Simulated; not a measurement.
# CaO (Fm-3m): Be_Ca, q = +1, part 2 of 2

One charge state (+1) of a substitutional impurity in CaO (Fm-3m), run in a cell of 54 host atoms with 1 Ca taken out and 1 Be put in.

Plane-wave PAW DFT, r2SCAN; relaxation and single points of a defect supercell at fixed charge in a uniform background.

So far: Set-up; Geometry, r2SCAN.

### 3. Single point on the relaxed structure

Level of this step: plane-wave PAW DFT, r2SCAN; single point of a charged defect supercell on the structure relaxed with r2SCAN; PAW set soft_1.

The relaxed structure is kept and the sampling changed to a 2×2×2 shifted mesh. This run also reports how far each state near the gap is spread, and the spin density at the nuclei.

The sampling is now a 2×2×2 shifted mesh.

qp1_M1.point/input.yaml

```yaml
crystal:
  checkpoint: "../qp1_M1.relax.run"
  host: checkpoint
total_charge: 1
basis:
  ecutwfc: 500
  xc_grid: 2
hamiltonian:
  xc: r2scan
  pseudopotentials: { kind: paw, paw: { folder: soft_1 } }
kpoints:
  mp_grid: { grid: [2, 2, 2], shift: [0.5, 0.5, 0.5] }
magnetization:
  spin_polarized: true
  initial_magnetization: 1
  spin_locking: { lock_magnetization: hard }
scf:
  occupations: { method: fermi_dirac, width: 0.01 }
  max_iter: 100
output:
  forces: true
  eigenvalues: true
  charged_corrections:
    epsilon: 3.85
    static_epsilon: 16.67
    defect_position: [0.666667, 0.666667, 0.333333]
  eigenstates: { localisation: true }
  populations: true
  efg: {}
checkpoint:
  read: "../qp1_M1.relax.run"
  write: "../qp1_M1.point.run"
  compress: false
  write_wavefunctions: false
  write_every: 100000
```

Command:

```bash
> dft run input.yaml --threads 4 --pin off --max-ram 7536MiB --backend cpu --events-out ev --progress --plain --runs-dir out
```

Numbers of over 12 decimals in the logs are rounded to 6 here.

Output:

```text
[...]
crystal.checkpoint: the structure is that of <dir>, a `relax` run, at its step 11: its result, under r2scan at a charge of 1 e; 54 atoms read, 0 with a starting moment; crystal.structure_sha256 for this input is
[...]
Crystal: 54 atoms, lattice volume = 744.345 Å³
Basis set: ecut = 500 eV, 18883 PW (Γ), exchange–correlation on 150×150×150 points (8 copies of the dense FFT grid, shifted against one another)
Bands: 266, of which v1, the nominal top of the filled ones, is band 212 counted from 1 (211 counted from 0)
Symmetry: 1 space group operations
[...]
k-points: 4 of 8 (time reversal used)
[...]
Stability of the state it starts from, as read at its close in the collinear treatment: not read, because the mixer in use, unlike msr1, does not test its closes by its own steps (another_mixer); its run was given moments
Starting moments: Σ|m| = 1 μB on 54 of 54 sites; this step starts from the density that it was given
[...]
SCF iter  21: F=-62916.664608 eV  HF=-62916.664608 eV  |F-HF|=7.99e-9  |Δ(HF+E_count)|=   5.13e-9  Δρ=6.83e-7 (↑6.69e-7 ↓6.83e-7)  dr2=1.67e-8  dr2_τ=1.59e-10  dr2_m=2.55e-10  M=1.000 μB ∫|m|=1.196 μB  ethr=8.93e-12  ⟨swp⟩=2.5  Hψ=3809  notcnv=0
SCF 1 converged in 21 iterations: F = -62916.664608 eV  dr2 = 1.67e-8
[...]
this state was not tested for a lower state beside it, because the mixer in use, unlike msr1, does not test its closes by its own steps (another_mixer; see scf.mixing.algorithm and scf.lower_state_search)
SCF converged after 21 iterations
Magnetization: 1.0000 μB (212.0000 up, 211.0000 down)
Absolute magnetization: 1.1971 μB (∫|ρ↑−ρ↓|, with the PAW one-centre terms)
[...]
Per-site moments (μB) at R_I (Å): [(0.000598206, 0.932224), (0.024650, 0.958194), (-0.000860912, 0.983322), [... 51 left out ...]
Free energy (F): -62916.664608 eV
[...]
Internal energy: -62916.659675 eV  (E = F + TS)
E sigma→0 (E₀):  -62916.662142 eV
Entropy (-TS):   -0.004933 eV (-0.091 meV/atom)
Fermi energy:    7.036706 (↑ 9.355726, ↓ 7.036706) eV
[...]
--- Forces (eV/Å), atoms counted from 1 ---
  atom   1  Ca    -0.03529671    -0.01240861    -0.02497798
  atom   2  O     -0.04655682     0.00662677     0.01297986
  [... 18 atoms left out ...]
  atom  21  Ca     0.10230749     0.02852026    -0.00697599
  [... 6 atoms left out ...]
  atom  28  O      0.00894389    -0.04535342    -0.00406711
  [... 3 atoms left out ...]
  atom  32  O      0.01309036     0.02402127     0.01426140
  atom  33  Ca    -0.00471426     0.00716681    -0.10222774
  atom  34  O     -0.02418100    -0.03382509     0.00803702
  atom  35  Ca     0.03912165     0.00339131     0.01564490
  [... 8 atoms left out ...]
  atom  44  O     -0.00411283    -0.04496791     0.00927479
  [... 1 atom left out ...]
  atom  46  O      0.00728311     0.00138336     0.00807843
  [... 3 atoms left out ...]
  atom  50  O      0.00552657    -0.03336119    -0.02482628
  atom  51  Be    -0.00296769     0.05143341     0.00172001
  [... 3 atoms left out ...]
  max |Σ_I F_I| component: 1.40e-2 eV/Å
--- PAW observables at the nuclei: V_zz in 10²¹ V/m², potentials from the cell's mean, atoms counted from 1 ---
  [... 40 lines on atoms farther from the defect left out ...]
  atom  21  Ca V_zz =    +1.213499   η = 0.4114   by run symmetry: allowed
            electrostatic potential = -2216.450237 V   contact ρ = 41613.844716 e/Å³   contact ρ_s (e/Å³): all electrons -0.047531, valence -0.049288
  [... 12 lines on atoms farther from the defect left out ...]
  atom  28  O  V_zz =    +3.036020   η = 0.7498   by run symmetry: allowed
[...]
atom  32  O  V_zz =    +1.255592   η = 0.0781   by run symmetry: allowed
[...]
atom  33  Ca V_zz =    +1.622578   η = 0.2343   by run symmetry: allowed
[...]
atom  34  O  V_zz =    +3.807783   η = 0.0919   by run symmetry: allowed
[...]
atom  35  Ca V_zz =    +1.623466   η = 0.3120   by run symmetry: allowed
[...]
atom  44  O  V_zz =    +3.039841   η = 0.7495   by run symmetry: allowed
[...]
atom  46  O  V_zz =    +2.970558   η = 0.6245   by run symmetry: allowed
[...]
atom  50  O  V_zz =    +3.776076   η = 0.0924   by run symmetry: allowed
[...]
atom  51  Be V_zz =    +1.122009   η = 0.0010   by run symmetry: allowed
[...]
--- Charged-cell corrections in eV (Makov–Payne, q = +1.000 e, ε = 3.850 of the electrons, 16.670 with the ions) ---
[...]
E_corr1          = +0.595995  (monopole, q²α_M/2εL)
  F Makov-Payne    = n/a  (the rows are of the electrons' constant alone; dft place-levels tells what screens the charge)
[...]
--- Band table (eV; the first three rows and the last of 8) ---
[...]
[... further k-points left out ...]
--- Löwdin populations: 54 sites ---
  site symbol       q [e]    m [muB]
     0     Ca      8.3288    -0.0021
     1      O      7.3507     0.0262
  [... 18 atoms left out ...]
    20     Ca      8.3285    -0.0023
  [... 6 atoms left out ...]
    27      O      7.3540     0.0158
  [... 3 atoms left out ...]
    31      O      7.3196     0.0962
    32     Ca      8.3311    -0.0015
    33      O      7.2741     0.1776
    34     Ca      8.3302    -0.0019
  [... 8 atoms left out ...]
    43      O      7.3540     0.0159
  [... 1 atom left out ...]
    45      O      7.3522     0.0186
  [... 3 atoms left out ...]
    49      O      7.2747     0.1766
    50     Be      0.4422    -0.0019
  [... 3 atoms left out ...]
  spilling = 0.018173 (of n_electrons = 423.000000)
```

It took 2.2 min on 4 threads of Intel Xeon Platinum 8559C (Emerald Rapids), shared host; peak memory 5.4 GiB.

Under r2SCAN at a 2×2×2 shifted mesh the largest force component on this structure is 0.10 eV/Å, so it isn't at rest in these settings.

From eigenstates.tsv, first k-point; energies on the run's zero. The participation number counts the atoms that a state is spread over, of 54; bands count from 0.

```tsv
spin	band	energy (eV)	occupation	participation	largest share on	share
down	204	6.779	1.00	23.3	O20	0.07
down	205	6.793	1.00	21.5	O20	0.09
down	206	6.814	1.00	24.0	O32	0.07
down	207	6.863	1.00	21.5	O32	0.12
down	208	6.934	1.00	13.1	O50	0.17
down	209	6.965	1.00	16.3	O32	0.17
down	210	7.087	0.01	21.8	O32	0.14
down	211	7.128	0.00	14.4	O34	0.16
down	212	11.937	0.00	44.5	Ca7	0.03
down	213	11.957	0.00	43.5	Ca7	0.04
down	214	11.968	0.00	43.5	Ca7	0.04
up	206	6.715	1.00	16.6	O32	0.16
up	207	6.729	1.00	19.6	O40	0.14
up	208	6.747	1.00	23.1	O40	0.08
up	209	6.874	1.00	27.0	O40	0.06
up	210	6.993	1.00	25.6	O20	0.05
up	211	6.997	1.00	27.2	O12	0.05
up	212	11.937	0.00	44.5	Ca7	0.03
up	213	11.957	0.00	43.5	Ca7	0.04
up	214	11.968	0.00	43.5	Ca7	0.04
up	215	12.354	0.00	39.9	Ca11	0.05
up	216	12.419	0.00	40.2	Ca29	0.06
```

Valence electrons by atom (Löwdin), nearest atoms first, with the excess over far atoms of the same element, which can also hold differences between inequivalent host sites (the log counts sites from 0):

```tsv
atom	distance from the centre (Å)	electrons	excess
Be51	0.98	0.442	-
O28	2.05	7.354	0.009
O46	2.06	7.352	0.007
O44	2.06	7.354	0.009
O34	2.58	7.274	-0.071
O32	2.59	7.320	-0.026
O50	2.59	7.275	-0.070
Ca21	3.31	8.329	-0.004
```

The largest moments in the atoms' spheres: O34 0.16, O50 0.16, O32 0.09, O18 0.06, O6 0.05, O36 0.04 μB.

Isotropic hyperfine couplings from the contact spin densities (Fermi contact term with core polarisation, no dipolar part), the largest:

```tsv
atom	isotope	distance from the centre (Å)	contact spin density (e/Å³)	A (MHz)
O34	17O	2.58	0.148	-13.3
O50	17O	2.59	0.147	-13.2
O32	17O	2.59	0.0772	-6.9
O18	17O	5.35	0.0558	-5.0
O6	17O	7.14	0.0474	-4.3
O36	17O	5.35	0.0353	-3.2
O14	17O	5.36	0.0351	-3.2
Ca39	43Ca	3.34	-0.0641	2.9
O10	17O	5.35	0.0286	-2.6
O48	17O	5.35	0.0286	-2.6
```

From the caveats of place-levels on the r2SCAN run of this state at a 2×2×2 shifted mesh, each cut to its opening words:

- charge +1 (1 μB): it parts from the run at its places by a charge that spreads by about 2.9 Å along one vector (1.4 Å or more is wide), by its potential at epsilon 3.85, taken [...]
- charge +1 (1 μB): a band-filling correction moves a carrier to the host's band edge, which changes its energy by -0.142 eV
- charge +1 (1 μB): its alignment with the host at atomic sites is doubtful: the cell is too small to show whether the defect's potential has decayed: take a larger one
- charge +1 (1 μB): the far atoms show a dipole or second moment of the defect's charge, for which the correction takes or leaves out 0.066 eV: further moments aren't read, and [...]
- charge +1 (1 μB): flagged: stability check not made

### 4. Outcome

- charge: +1
- total moment: 1.00 μB, locked in the input
- energy gained in the first finished relaxation of this state as set up: 3.08 eV, from the randomly displaced start
- largest displacement from the ideal sites: 0.98 Å
- neighbours of Be51: O 1.63, O 1.63, O 1.63, Ca 2.73, Ca 2.73, Ca 2.73 Å
- move of Be51 off its site: 0.98 Å
- states at the filling edge: filled in part
- largest moment in an atom's sphere: 0.16 μB on O34; 1 other comes within a tenth of that

At charge +1 the cell relaxes by 3.08 eV from its start (a figure that depends in part on that start) in its first finished relaxation; after the last one (r2SCAN) atoms stand up to 0.98 Å from the ideal sites. place-levels (r2SCAN) holds charge +1 at 1 μB, and puts (+1/0) at 0.00 eV (with band filling) above the valence top, with a gap of 4.20 eV. The energy fell by 3.083 eV from the randomly displaced start; against the sites as typed, Be51 ends farthest off, by 0.98 Å, once the mean shift is taken out. Be51 ends 0.98 Å from where it was put, so the defect's name tells the start alone. Against a neutral run at the same places, place-levels reads the difference in charge as wide (2.85 Å where it is widest against the cell, wide from 1.44 Å); the carrier so read can be that of either run. Under r2SCAN at a 2×2×2 shifted mesh, some levels at the filling edge are filled in part, under a smearing of 0.01 eV. Under r2SCAN at a 2×2×2 shifted mesh, the place-levels run that reads this state adds a band-filling term of -0.14 eV, which it does where it finds carriers beyond a band edge of the host. What this leaves open: r2SCAN makes the gap too small and tends to spread out bound carriers; force components of up to 0.10 eV/Å remain in a run at the final settings.

[Logs are printed without paths, hosts, clocks, repeated set-up lines and the standing remarks that a program may print on its own settings, such as how far it seeks lower states.]

[Hosts, paths, dates, database ids (printed as entryN), source tags and the programs' standing remarks are cut or masked in the printed files.]

[A defect's name tells the site on which it was built; relaxed atoms can leave that site.]

[For some hosts the program warned that the k-mesh of the response run may be too coarse for force constants and the static dielectric constant; such warnings are not shown here.]
